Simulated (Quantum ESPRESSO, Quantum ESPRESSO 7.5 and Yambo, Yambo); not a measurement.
# AlP (F-43m): G0W0 with Yambo, start to end

Wanted: ground state, empty states, screening and self-energy for AlP (F-43m).

Method: PBE and many-body steps on it, plane waves, in Quantum ESPRESSO 7.5 and Yambo 5.3.0.

## Step 1: The structure

It takes space group F-43m (No. 216, cubic). The conventional cell has a = 5.473 Å, b = 5.473 Å, c = 5.473 Å, α = 90.00°, β = 90.00°, γ = 90.00°. Nearest to Al lie 4 P at 2.37 Å. P has 4 Al at 2.37 Å nearest. Farther neighbours are not listed.

The cell and positions are those that the Materials Project relaxed with its own functionals (PBE, PBE+U or r2SCAN), kept fixed.

## Step 2: Ground state

This step: Quantum ESPRESSO 7.5; DFT, PBE, plane waves, norm-conserving pseudopotentials.

The ground-state density comes first.

pw.in

```
&control
  calculation = 'scf'
  prefix = 'x'
  outdir = 'o'
  pseudo_dir = 'pseudo'
/
&system
  ibrav = 0
  nat = 2
  ntyp = 2
  ecutwfc = 36.0
  nbnd = 9
  force_symmorphic = .true.
/
&electrons
  conv_thr = 1e-10
  electron_maxstep = 80
  mixing_beta = 0.5
/
ATOMIC_SPECIES
  Al 26.982 Al.upf
  P 30.974 P.upf
CELL_PARAMETERS angstrom
  -0.0000000000 2.7364837130 2.7364837130
  2.7364837130 -0.0000000000 2.7364837130
  2.7364837130 2.7364837130 -0.0000000000
ATOMIC_POSITIONS crystal
  Al 0.0000000000 0.0000000000 0.0000000000
  P 0.7500000000 0.7500000000 0.7500000000
K_POINTS automatic
  6 6 6 0 0 0
```

Started as:

```
$ OMP_NUM_THREADS=1 mpirun -n 4 pw.x -nk 4 -in pw.in > pw.out
```

Log:

```text
Program PWSCF v.7.5 starts

     This program is part of the open-source Quantum ESPRESSO suite
     for quantum simulation of materials; please cite
         "P. Giannozzi et al., J. Phys.:Condens. Matter 21 395502 (2009);
         "P. Giannozzi et al., J. Phys.:Condens. Matter 29 465901 (2017);
         "P. Giannozzi et al., J. Chem. Phys. 152 154105 (2020);
     in publications or presentations arising from this work. More details at
     Message from routine setup:
     using ibrav=0 with symmetry is DISCOURAGED, use correct ibrav instead

     G-vector sticks info

     bravais-lattice index     =            0
     lattice parameter (alat)  =       7.3132  a.u.
     unit-cell volume          =     276.5701 (a.u.)^3
     number of atoms/cell      =            2
     number of atomic types    =            2
     number of electrons       =         8.00
     number of Kohn-Sham states=            9
     kinetic-energy cutoff     =      36.0000  Ry
     charge density cutoff     =     144.0000  Ry
     scf convergence threshold =      1.0E-10
     mixing beta               =       0.5000
     number of iterations used =            8  plain     mixing
     Exchange-correlation= PBE
                           (   1   4   3   4   0   0   0)

     celldm(1)=   7.313188  celldm(2)=   0.000000  celldm(3)=   0.000000
     celldm(4)=   0.000000  celldm(5)=   0.000000  celldm(6)=   0.000000

     crystal axes: (cart. coord. in units of alat)
               a(1) = (  -0.000000   0.707107   0.707107 )
               a(2) = (   0.707107  -0.000000   0.707107 )
               a(3) = (   0.707107   0.707107  -0.000000 )

     reciprocal axes: (cart. coord. in units 2 pi/alat)
               b(1) = ( -0.707107  0.707107  0.707107 )
               b(2) = (  0.707107 -0.707107  0.707107 )
               b(3) = (  0.707107  0.707107 -0.707107 )
     Pseudo is Norm-conserving + core correction, Zval =  3.0
     Generated using ONCVPSP code by D. R. Hamann
     Using radial grid of 1876 points,  6 beta functions with:
     Pseudo is Norm-conserving + core correction, Zval =  5.0
     Generated using ONCVPSP code by D. R. Hamann
     Using radial grid of 1298 points,  6 beta functions with:
     Al                3.00    26.98200     Al( 1.00)
     P                 5.00    30.97400     P ( 1.00)

     24 Sym. Ops. (no inversion) found

   Cartesian axes

     site n.     atom                  positions (alat units)
         1        Al     tau(   1) = (   0.0000000   0.0000000   0.0000000  )
         2        P      tau(   2) = (   1.0606602   1.0606602   1.0606602  )

     number of k points=    16
                       cart. coord. in units 2pi/alat
        k(    1) = (   0.0000000   0.0000000   0.0000000), wk =   0.0092593
        k(    2) = (   0.1178511   0.1178511  -0.1178511), wk =   0.0740741
        k(    3) = (   0.2357023   0.2357023  -0.2357023), wk =   0.0740741
        k(    4) = (  -0.3535534  -0.3535534   0.3535534), wk =   0.0370370
        k(    5) = (   0.2357023   0.0000000  -0.0000000), wk =   0.0555556
        k(    6) = (   0.3535534   0.1178511  -0.1178511), wk =   0.2222222
        k(    7) = (  -0.2357023  -0.4714045   0.4714045), wk =   0.2222222
        k(    8) = (  -0.1178511  -0.3535534   0.3535534), wk =   0.2222222
        k(    9) = (   0.0000000  -0.2357023   0.2357023), wk =   0.1111111
        k(   10) = (   0.4714045   0.0000000  -0.0000000), wk =   0.0555556
     [... 4 further rows ...]
        k(   15) = (  -0.1178511  -0.3535534   0.5892557), wk =   0.2222222
        k(   16) = (  -0.7071068   0.2357023   0.0000000), wk =   0.1111111

     Dense  grid:     7991 G-vectors     FFT dimensions: (  27,  27,  27)

     Initial potential from superposition of free atoms

     starting charge       7.9974, renormalised to       8.0000
     Starting wfcs are    8 randomized atomic wfcs +    1 random wfcs

     per-process dynamical memory:     9.9 Mb

     Self-consistent Calculation

     iteration #  1     ecut=    36.00 Ry     beta= 0.50

     total energy              =     -18.56279298 Ry
     estimated scf accuracy    <       0.09370174 Ry

     iteration #  2     ecut=    36.00 Ry     beta= 0.50

     total energy              =     -18.57622148 Ry
     estimated scf accuracy    <       0.00748454 Ry

     iteration #  3     ecut=    36.00 Ry     beta= 0.50

     total energy              =     -18.57656449 Ry
     estimated scf accuracy    <       0.00136818 Ry

     iteration #  4     ecut=    36.00 Ry     beta= 0.50

     total energy              =     -18.57665046 Ry
     estimated scf accuracy    <       0.00001074 Ry

     iteration #  5     ecut=    36.00 Ry     beta= 0.50

     total energy              =     -18.57665979 Ry
     estimated scf accuracy    <       0.00000107 Ry

     iteration #  6     ecut=    36.00 Ry     beta= 0.50

     total energy              =     -18.57666005 Ry
     estimated scf accuracy    <       0.00000003 Ry

     iteration #  7     ecut=    36.00 Ry     beta= 0.50

     total energy              =     -18.57666007 Ry
     estimated scf accuracy    <       0.00000001 Ry

     iteration #  8     ecut=    36.00 Ry     beta= 0.50

     total energy              =     -18.57666007 Ry
     estimated scf accuracy    <          1.9E-10 Ry

     iteration #  9     ecut=    36.00 Ry     beta= 0.50

     End of self-consistent calculation

          k = 0.0000 0.0000 0.0000 (   965 PWs)   bands (ev):

    -6.5001   4.9687   4.9687   4.9687   8.1917   9.5167   9.5167   9.5167
    13.7753

          k = 0.1179 0.1179-0.1179 (   989 PWs)   bands (ev):

    -6.1996   3.1005   4.7276   4.7276   8.5508   9.9475   9.9475  10.5828
    13.1444

          k = 0.2357 0.2357-0.2357 (  1008 PWs)   bands (ev):

    -5.4184   0.6504   4.3578   4.3578   7.9875  10.0048  10.0048  12.8550
    14.0666

          k =-0.3536-0.3536 0.3536 (  1008 PWs)   bands (ev):

     [... further k-points ...]

     highest occupied, lowest unoccupied level (ev):     4.9687    6.5562

!    total energy              =     -18.57666007 Ry
     estimated scf accuracy    <          2.1E-12 Ry

     The total energy is the sum of the following terms:
     one-electron contribution =       3.26078380 Ry
     hartree contribution      =       1.85650744 Ry
     xc contribution           =      -6.29535676 Ry
     ewald contribution        =     -17.39859456 Ry

     convergence has been achieved in   9 iterations

     XML data file, charge density, pseudopotentials, collected wavefunctions

=------------------------------------------------------------------------------=
   JOB DONE.
=------------------------------------------------------------------------------=
```

Run time: 1.6 s. Hardware: 4 MPI ranks of Intel Xeon Platinum 8559C (Emerald Rapids), shared host; peak memory 0.05 GiB; 5.6 s of CPU time.

This step gave:

```
total energy               : -252.7483 eV
gap                        : 1.587 eV
k of the valence top       : 0, 0, 0
k of the conduction bottom : 0, -0.5, -0.5
least direct gap           : 3.223 eV
```

The gap is indirect, with the least direct gap 1.64 eV higher.

## Step 3: Bands along the symmetry lines

The cheap functional maps the bands first; the places of the edges decide which points the dearer methods must see.

pw.in

```
&control
  calculation = 'bands'
  prefix = 'x'
  outdir = 'o'
  pseudo_dir = 'pseudo'
/
&system
  ibrav = 0
  nat = 2
  ntyp = 2
  ecutwfc = 36.0
  nbnd = 10
  force_symmorphic = .true.
/
&electrons
  conv_thr = 1e-9
  electron_maxstep = 80
  diago_full_acc = .true.
  diago_thr_init = 5e-6
/
ATOMIC_SPECIES
  Al 26.982 Al.upf
  P 30.974 P.upf
CELL_PARAMETERS angstrom
  -0.0000000000 2.7364837130 2.7364837130
  2.7364837130 -0.0000000000 2.7364837130
  2.7364837130 2.7364837130 -0.0000000000
ATOMIC_POSITIONS crystal
  Al 0.0000000000 0.0000000000 0.0000000000
  P 0.7500000000 0.7500000000 0.7500000000
K_POINTS crystal
  50
  0.00000000 0.00000000 0.00000000 1
  -0.06250000 -0.06250000 0.00000000 1
  -0.12500000 -0.12500000 0.00000000 1
  -0.18750000 -0.18750000 0.00000000 1
  -0.25000000 -0.25000000 0.00000000 1
  -0.31250000 -0.31250000 0.00000000 1
  -0.37500000 -0.37500000 0.00000000 1
  -0.43750000 -0.43750000 0.00000000 1
  -0.50000000 -0.50000000 0.00000000 1
  -0.48437500 -0.48437500 0.03125000 1
  -0.46875000 -0.46875000 0.06250000 1
  -0.45312500 -0.45312500 0.09375000 1
  -0.43750000 -0.43750000 0.12500000 1
  -0.42187500 -0.42187500 0.15625000 1
  -0.40625000 -0.40625000 0.18750000 1
  -0.39062500 -0.39062500 0.21875000 1
  -0.37500000 -0.37500000 0.25000000 1
  -0.37500000 0.00000000 0.37500000 1
  -0.32812500 0.00000000 0.32812500 1
  -0.28125000 0.00000000 0.28125000 1
  -0.23437500 0.00000000 0.23437500 1
  -0.18750000 0.00000000 0.18750000 1
  -0.14062500 0.00000000 0.14062500 1
  -0.09375000 0.00000000 0.09375000 1
  -0.04687500 0.00000000 0.04687500 1
  0.00000000 0.00000000 0.00000000 1
  0.00000000 0.00000000 0.06250000 1
  0.00000000 0.00000000 0.12500000 1
  0.00000000 0.00000000 0.18750000 1
  0.00000000 0.00000000 0.25000000 1
  0.00000000 0.00000000 0.31250000 1
  0.00000000 0.00000000 0.37500000 1
  0.00000000 0.00000000 0.43750000 1
  0.00000000 0.00000000 0.50000000 1
  -0.06250000 -0.03125000 0.46875000 1
  -0.12500000 -0.06250000 0.43750000 1
  -0.18750000 -0.09375000 0.40625000 1
  -0.25000000 -0.12500000 0.37500000 1
  -0.31250000 -0.15625000 0.34375000 1
  -0.37500000 -0.18750000 0.31250000 1
  -0.43750000 -0.21875000 0.28125000 1
  -0.50000000 -0.25000000 0.25000000 1
  -0.50000000 -0.28125000 0.21875000 1
  -0.50000000 -0.31250000 0.18750000 1
  -0.50000000 -0.34375000 0.15625000 1
  -0.50000000 -0.37500000 0.12500000 1
  -0.50000000 -0.40625000 0.09375000 1
  -0.50000000 -0.43750000 0.06250000 1
  -0.50000000 -0.46875000 0.03125000 1
  -0.50000000 -0.50000000 0.00000000 1
```

Log:

```text
[banner, memory and clock lines left out]
Program PWSCF v.7.5 starts

     Atomic positions and unit cell read from directory:
     o/x.save/

     Message from routine setup:
     using ibrav=0 with symmetry is DISCOURAGED, use correct ibrav instead

     G-vector sticks info

     bravais-lattice index     =            0
     lattice parameter (alat)  =       7.3132  a.u.
     unit-cell volume          =     276.5701 (a.u.)^3
     number of atoms/cell      =            2
     number of atomic types    =            2
     number of electrons       =         8.00
     number of Kohn-Sham states=           10
     kinetic-energy cutoff     =      36.0000  Ry
     charge density cutoff     =     144.0000  Ry
     Exchange-correlation= PBE
                           (   1   4   3   4   0   0   0)

     celldm(1)=   7.313188  celldm(2)=   0.000000  celldm(3)=   0.000000
     celldm(4)=   0.000000  celldm(5)=   0.000000  celldm(6)=   0.000000

     crystal axes: (cart. coord. in units of alat)
               a(1) = (  -0.000000   0.707107   0.707107 )
               a(2) = (   0.707107  -0.000000   0.707107 )
               a(3) = (   0.707107   0.707107  -0.000000 )

     reciprocal axes: (cart. coord. in units 2 pi/alat)
               b(1) = ( -0.707107  0.707107  0.707107 )
               b(2) = (  0.707107 -0.707107  0.707107 )
               b(3) = (  0.707107  0.707107 -0.707107 )
     Pseudo is Norm-conserving + core correction, Zval =  3.0
     Generated using ONCVPSP code by D. R. Hamann
     Using radial grid of 1876 points,  6 beta functions with:
     Pseudo is Norm-conserving + core correction, Zval =  5.0
     Generated using ONCVPSP code by D. R. Hamann
     Using radial grid of 1298 points,  6 beta functions with:
     Al                3.00    26.98200     Al( 1.00)
     P                 5.00    30.97400     P ( 1.00)

     24 Sym. Ops. (no inversion) found

   Cartesian axes

     site n.     atom                  positions (alat units)
         1        Al     tau(   1) = (   0.0000000   0.0000000   0.0000000  )
         2        P      tau(   2) = (   1.0606602   1.0606602   1.0606602  )

     number of k points=    50
                       cart. coord. in units 2pi/alat
        k(    1) = (   0.0000000   0.0000000   0.0000000), wk =   0.0400000
        k(    2) = (   0.0000000   0.0000000  -0.0883883), wk =   0.0400000
        k(    3) = (   0.0000000   0.0000000  -0.1767767), wk =   0.0400000
[...]
[... 38 further rows ...]
        k(   49) = (   0.0441942  -0.0000000  -0.7071068), wk =   0.0400000
        k(   50) = (   0.0000000   0.0000000  -0.7071068), wk =   0.0400000

     Dense  grid:     7991 G-vectors     FFT dimensions: (  27,  27,  27)

     The potential is recalculated from file :
     o/x.save/charge-density

     Starting wfcs are    8 randomized atomic wfcs +    2 random wfcs

     Band Structure Calculation

     End of band structure calculation

          k = 0.0000 0.0000 0.0000 (   965 PWs)   bands (ev):

    -6.5001   4.9687   4.9687   4.9687   8.1917   9.5167   9.5167   9.5167
    13.7753  13.7753

          k = 0.0000 0.0000-0.0884 (   978 PWs)   bands (ev):

    -6.4425   4.6179   4.8342   4.8342   8.5624   9.3417   9.7295   9.7295
    13.2835  13.8485

          k = 0.0000 0.0000-0.1768 (   986 PWs)   bands (ev):

    -6.2719   3.8529   4.5001   4.5001   8.9065   9.2948  10.2969  10.2969
    12.3922  14.0680

          k = 0.0000 0.0000-0.2652 (   990 PWs)   bands (ev):

[...]
k =-0.0000-0.0000-0.4419 (  1018 PWs)   bands (ev):

[...]
k =-0.0000-0.0000-0.6187 (  1006 PWs)   bands (ev):

[...]
k = 0.5303-0.0000-0.5303 (  1011 PWs)   bands (ev):

[...]
k = 0.3977-0.0000-0.3977 (  1011 PWs)   bands (ev):

[...]
k = 0.2652-0.0000-0.2652 (  1005 PWs)   bands (ev):

[...]
k = 0.0000 0.0000 0.0000 (   965 PWs)   bands (ev):

[...]
k = 0.1326 0.0000-0.7071 (  1008 PWs)   bands (ev):

[...]
k = 0.0884-0.0000-0.7071 (  1006 PWs)   bands (ev):

[...]
k = 0.0442-0.0000-0.7071 (  1004 PWs)   bands (ev):

    -4.1828  -0.3048   2.8338   2.8432   6.6338   7.5197  15.6966  15.8966
    16.3716  16.9180

          k = 0.0000 0.0000-0.7071 (   998 PWs)   bands (ev):

    -4.1846  -0.3160   2.8780   2.8780   6.5562   7.4406  15.9611  15.9612
    16.9302  16.9832

     XML data file, pseudopotentials, collected wavefunctions
```

It took 2 s on 4 MPI ranks; peak memory 0.05 GiB; 7 s of CPU time.

Numbers from this step:

| Property | Result |
| --- | --- |
| gap | 1.587 eV |
| k of the valence top | 0, 0, 0 |
| k of the conduction bottom | -0.5, -0.5, 0 |
| least direct gap | 3.223 eV |

The gap is 1.587 eV, as in the run before at this level.

The electronic bands at the labelled points (eV, zero at the top of the highest filled band; v1 is the highest filled band, c1 the lowest empty one):

```
    point      v4     v3     v2     v1    c1    c2     c3     c4
        Γ  -11.47   0.00   0.00   0.00  3.22  4.55   4.55   4.55
  halfway  -10.59  -2.89  -1.28  -1.28  2.86  4.07   7.05   7.05
        X   -9.15  -5.28  -2.09  -2.09  1.59  2.47  10.99  10.99
  halfway   -9.14  -5.20  -2.66  -2.00  1.96  3.20   9.91  10.24
        U   -9.18  -5.00  -3.39  -1.72  2.44  5.10   8.42   8.69
jump to K   -9.18  -5.00  -3.39  -1.72  2.44  5.10   8.42   8.69
  halfway  -10.51  -3.42  -1.93  -0.42  4.26  5.24   5.48   6.16
        Γ  -11.47   0.00   0.00   0.00  3.22  4.55   4.55   4.55
  halfway  -10.82  -3.16  -0.44  -0.44  3.29  5.13   5.13   6.88
        L   -9.81  -5.50  -0.76  -0.76  2.78  4.81   4.81   8.25
  halfway   -9.50  -5.14  -2.58  -1.47  3.94  4.52   6.86   7.67
        W   -9.10  -4.90  -3.15  -2.79  4.32  5.90   6.14   6.35
  halfway   -9.13  -5.12  -2.63  -2.49  2.66  3.58   8.61   8.98
        X   -9.15  -5.28  -2.09  -2.09  1.59  2.47  10.99  10.99
```

The electronic bands as a text plot (rows in eV, shown from -8.0 to 7.1 only):

```
    6.8 |    +++            ++              +         ++++ +
    6.2 |    +             +  +++++        +         +   ++
    5.6 |  ++                 +++  ++               +    + +
    4.9 | +  +            +     ++++++  ++++++++++++   ++   +
    4.3 |++++ ++         +      +++++++++           ++++++++
    3.7 | ++++  ++      +   ++++     +  ++++        +++     ++
    3.0 |+    ++  +    +   +          ++    ++++++++          ++
    2.4 |       ++ ++++  ++                                  ++ +
    1.8 |         +++++++                                      ++
    1.1 |
    0.5 |
   -0.1 |**                     ************
   -0.7 |  ***                **   ***      *********
   -1.4 |  ** ****         ***   ****    **         ***
   -2.0 |    *    *********     *          *         * **      **
   -2.6 |     **       **     ** **                   *  ******
   -3.3 |                *****  *           *          ******
   -3.9 |       **            **             **
   -4.5 |         *         **                 *
   -5.2 |          *********                    * ***************
   -5.8 |                                        *
   -6.4 |
   -7.1 |
   -7.7 |
         Γ           X  U|K            Γ         L        W     X
```

(Part 1 of 3 ends here.)

[Paths, hosts, dates, memory and timing lines, banners, echoed tables and standing remarks are left out of the program output.]

[Logs are printed without paths, hosts, clocks, repeated set-up lines and the standing remarks that a program may print on its own settings, such as how far it seeks lower states.]

[Runs of the session that timed out or met a known fault of the program may be left out.]

[Hosts, paths, dates, database ids (printed as entryN), source tags and the programs' standing remarks are cut or masked in the printed files.]
